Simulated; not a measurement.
# SrO (Fm-3m):Sn_Sr, thermodynamic levels from a 54-atom cell, part 2 of 2

Charge states of Sn_Sr in SrO (Fm-3m), set against the band edges. Model: a cell of 54 host atoms with 1 Sr taken out and 1 Sn put in.

Place-levels on r2SCAN runs: charge-transition levels and formation energies with image-charge correction and potential alignment at the atomic sites; PAW set soft_1.

So far: The structure; Charge states; Levels against the band edges, r2SCAN.

## 3. Levels against the band edges, r2SCAN (continued)

Levels between the charges placed, in eV above the valence top:

```
        gap (eV)  (+2/+1)  (+1/0)  (0/−1)
r2SCAN      3.80     2.46    1.58    3.83
```

Corrections by state:

```
charge  moment (μB)  image terms and alignment (eV)  band filling (eV)  ε used  over the lowest of its charge, as the program ranks them, band filling apart (eV)
    +2          0.0                           0.467                  -   21.43                                                                              0.000
    +1          1.0                           0.135                  -   21.43                                                                              0.000
     0          0.0                           0.000                  -       -                                                                              0.000
    −1          1.0                           0.064             -0.389   21.43                                                                              0.000
```

The charged structures listed were also run neutral, and place-levels reads from each pair, by the potential or the spins, how wide the charge is by which they differ; that can be the carrier of either run.

```
charge  rms radius (Å)  spread where it is widest against the cell (Å)  wide from (Å)  reading
    +2             5.3                                            3.08           1.55     wide
    +1             2.6                                            1.47           1.55   narrow
    −1             6.2                                            3.63           1.55     wide
```

The neutral runs of these pairs need not share the spin of the lowest neutral state, and very wide values only mean spread over the cell.

From the program's caveats on the states, each cut to its opening words:

- charge +2: it parts from the run at its places by a charge that spreads by about 3.1 Å along one vector (1.5 Å or more is wide), by its potential at epsilon 3.86, taken [...]
- charge +2, +1 (1 μB), 0, −1 (1 μB): its alignment with the host at atomic sites is doubtful: the cell is too small to show whether the defect's potential has decayed: take a larger one
- charge +1 (1 μB), −1 (1 μB): flagged: stability check not made
- charge 0: the far atoms show a dipole or second moment of the defect's charge, for which the correction takes or leaves out 0.062 eV: further moments aren't read, and [...]
- charge −1 (1 μB): it parts from the run at its places by a charge that spreads by about 3.6 Å along one vector (1.5 Å or more is wide), by its potential at epsilon 3.86, taken [...]
- charge −1 (1 μB): a band-filling correction moves a carrier to the host's band edge, which changes its energy by -0.389 eV
- charge −1 (1 μB): the far atoms show a dipole or second moment of the defect's charge, for which the correction takes or leaves out 0.064 eV: further moments aren't read, and [...]
- charge −1 (1 μB): its moments are held at its close (magnetization.spin_locking), by a field of 0.090 eV a Bohr magneton, and its energy and levels are of the state that this [...]

The host's formation energy from the elements is -2.976 eV per atom; it sets how far the chemical potentials can move.

Limit set by the element alone; other compounds of these elements are not counted. Chemical potentials from the elements' reference states: O 0.00 eV, Sr -5.95 eV, Sn 0.00 eV. Formation energies (O-rich), with the Fermi level at the valence top and at the conduction bottom (gap 3.80 eV):

```
charge  at valence top (eV)  at conduction bottom (eV)  correction included (eV)
    +2                -5.92                       1.68                      0.47
    +1                -3.46                       0.34                      0.14
     0                -1.88                      -1.88                      0.00
    −1                 1.96                      -1.84                     -0.32
```

(Fermi level (eV), lowest formation energy (eV)): (0.00, -5.92), (0.35, -5.23), (0.69, -4.54), (1.04, -3.85), (1.38, -3.16), (1.73, -2.47), (2.07, -1.88), (2.42, -1.88), (2.76, -1.88), (3.11, -1.88), (3.45, -1.88), (3.80, -1.88)

Limit set by the element alone; other compounds of these elements are not counted. Chemical potentials from the elements' reference states: Sr 0.00 eV, O -5.95 eV, Sn 0.00 eV. Formation energy by charge state (Sr-rich; gap 3.80 eV):

```
charge  at valence top (eV)  at conduction bottom (eV)  correction included (eV)
    +2                 0.03                       7.63                      0.47
    +1                 2.50                       6.29                      0.14
     0                 4.08                       4.08                      0.00
    −1                 7.91                       4.11                     -0.32
```

Fermi level (eV), lowest formation energy (eV) and a bar:
```
     0.00       0.03 
     0.35       0.72 #####
     0.69       1.41 ##########
     1.04       2.10 ###############
     1.38       2.79 ####################
     1.73       3.48 ##########################
     2.07       4.08 ##############################
     2.42       4.08 ##############################
     2.76       4.08 ##############################
     3.11       4.08 ##############################
     3.45       4.08 ##############################
     3.80       4.08 ##############################
```

## 4. Effect of the sampling

The relaxations' own energies give the levels at their sampling, for comparison.

The input, levels.relax_mesh.yaml:

```yaml
host:
  run: host.relax.run
  levels_from: { run: edges.relax.run }
states: [qm1_M1.relax.run, q0.relax.run, qp1_M1.relax.run, qp2.relax.run]
chemical_potentials:
  Sr:
    energy: -3555.131429
    dataset: "<sha256 of the dataset>"
  Sn:
    energy: -6038.703821
    dataset: <sha256 of the dataset>
```

The run is started by

```sh
> dft place-levels levels.relax_mesh.yaml -- --threads 4 --pin off --max-ram 15073MiB
```

The program printed:

```text
[...]
formation energy of charge +2: +0.008 eV with the Fermi level at the valence edge
formation energy of charge +1: +2.463 eV with the Fermi level at the valence edge
formation energy of charge 0: +4.030 eV with the Fermi level at the valence edge
formation energy of charge -1: +7.873 eV with the Fermi level at the valence edge
  edges by r2scan of host.levels_from (edges.relax.run), its mesh sampled to repeats of 32.84 Å (the valence edge +0.075 eV and the conduction edge -0.477 eV from those of the host's own run), gap 3.799 eV; the host is sampled to repeats of 10.95 Å
[... the lines on each state left out ...]
```

Elapsed: 0.17 s, on 4 threads of Arm Neoverse V1, shared host.

Levels between neighbouring charges, in eV above the valence top:

```
                        gap (eV)  (+2/+1)  (+1/0)  (0/−1)
one point at (¼, ¼, ¼)      3.80     2.46    1.57    3.84
  a 2×2×2 shifted mesh      3.80     2.46    1.58    3.83
```

Going from one point at (¼, ¼, ¼) to a 2×2×2 shifted mesh moves the levels that carry no band-filling term by up to 0.01 eV and formation energies against the elements by up to 0.05 eV; band-filling terms, which differ between samplings, are in these energies.

## 5. Summary of results

- gap of the host: 3.80 eV (r2SCAN)
- level (plus 2/plus 1): 2.46 eV above the valence top, not a change between lowest states
- level (plus 1/0): 1.58 eV above the valence top, not a change between lowest states
- level (0/minus 1): 3.83 eV above the valence top, past the conduction bottom (4.22 eV above the valence top without the band-filling term)
- level (plus 2/0): 2.02 eV above the valence top
- lowest of the charges placed, just above the valence top (0.02 eV): +2
- lowest of the charges placed, just below the conduction bottom (0.02 eV): 0
- lowest formation energy at mid-gap of the charges run, O-rich: -2.12 eV
- lowest formation energy at mid-gap of the charges run, Sr-rich: 3.83 eV

What this shows: Of the charges placed (−1, 0, +1 and +2), the lowest changes at 2.02 eV (+2/0) above the valence top, in a gap of 3.80 eV. (+2/0) passes over charge +1, which lies 0.44 eV above the two there; a lower structure or spin state of it, if missed, would change that. Charges above +2 were not placed, so these runs say nothing of levels that involve them. States placed: +2 at 0 μB; +1 at 1 μB; 0 at 0 μB; −1 at 1 μB. Other spin states or structures, where not listed, weren't placed. The program finds carriers beyond a band edge of the host and adds a band-filling term at charge −1 (-0.39 eV); steps to such a charge show no bound level, and a defect level inside a band would be read the same way. Sn is taken at its element; compounds, which aren't counted here, bound the chemical potentials and would shift these formation energies. The lowest formation energy (O-rich) is negative across the gap, so the defect would form by itself: these chemical potentials lie beyond what competing compounds allow, or the host is unstable against it. Going from one point at (¼, ¼, ¼) to a 2×2×2 shifted mesh moves the levels that carry no band-filling term by up to 0.01 eV and formation energies against the elements by up to 0.05 eV; band-filling terms, which differ between samplings, are in these energies. The program doubts the alignment of potentials for at least one state, a sign that the cell is small. What this leaves open: r2SCAN makes the gap too small and tends to spread out bound carriers; where a gas molecule sets a chemical potential or the host's formation energy, its binding is uncorrected; spin–orbit coupling, which can matter with heavy atoms, is left out.

[Logs are printed without paths, hosts, clocks, repeated set-up lines and the standing remarks that a program may print on its own settings, such as how far it seeks lower states.]

[Hosts, paths, dates, database ids (printed as entryN), source tags and the programs' standing remarks are cut or masked in the printed files.]

[Where a table of states has a column of steps, it counts the stored structures, which are thinned; the runs took as many ionic steps or more.]

[A defect's name tells the site on which it was built; relaxed atoms can leave that site.]

[For some hosts the program warned that the k-mesh of the response run may be too coarse for force constants and the static dielectric constant; such warnings are not shown here.]
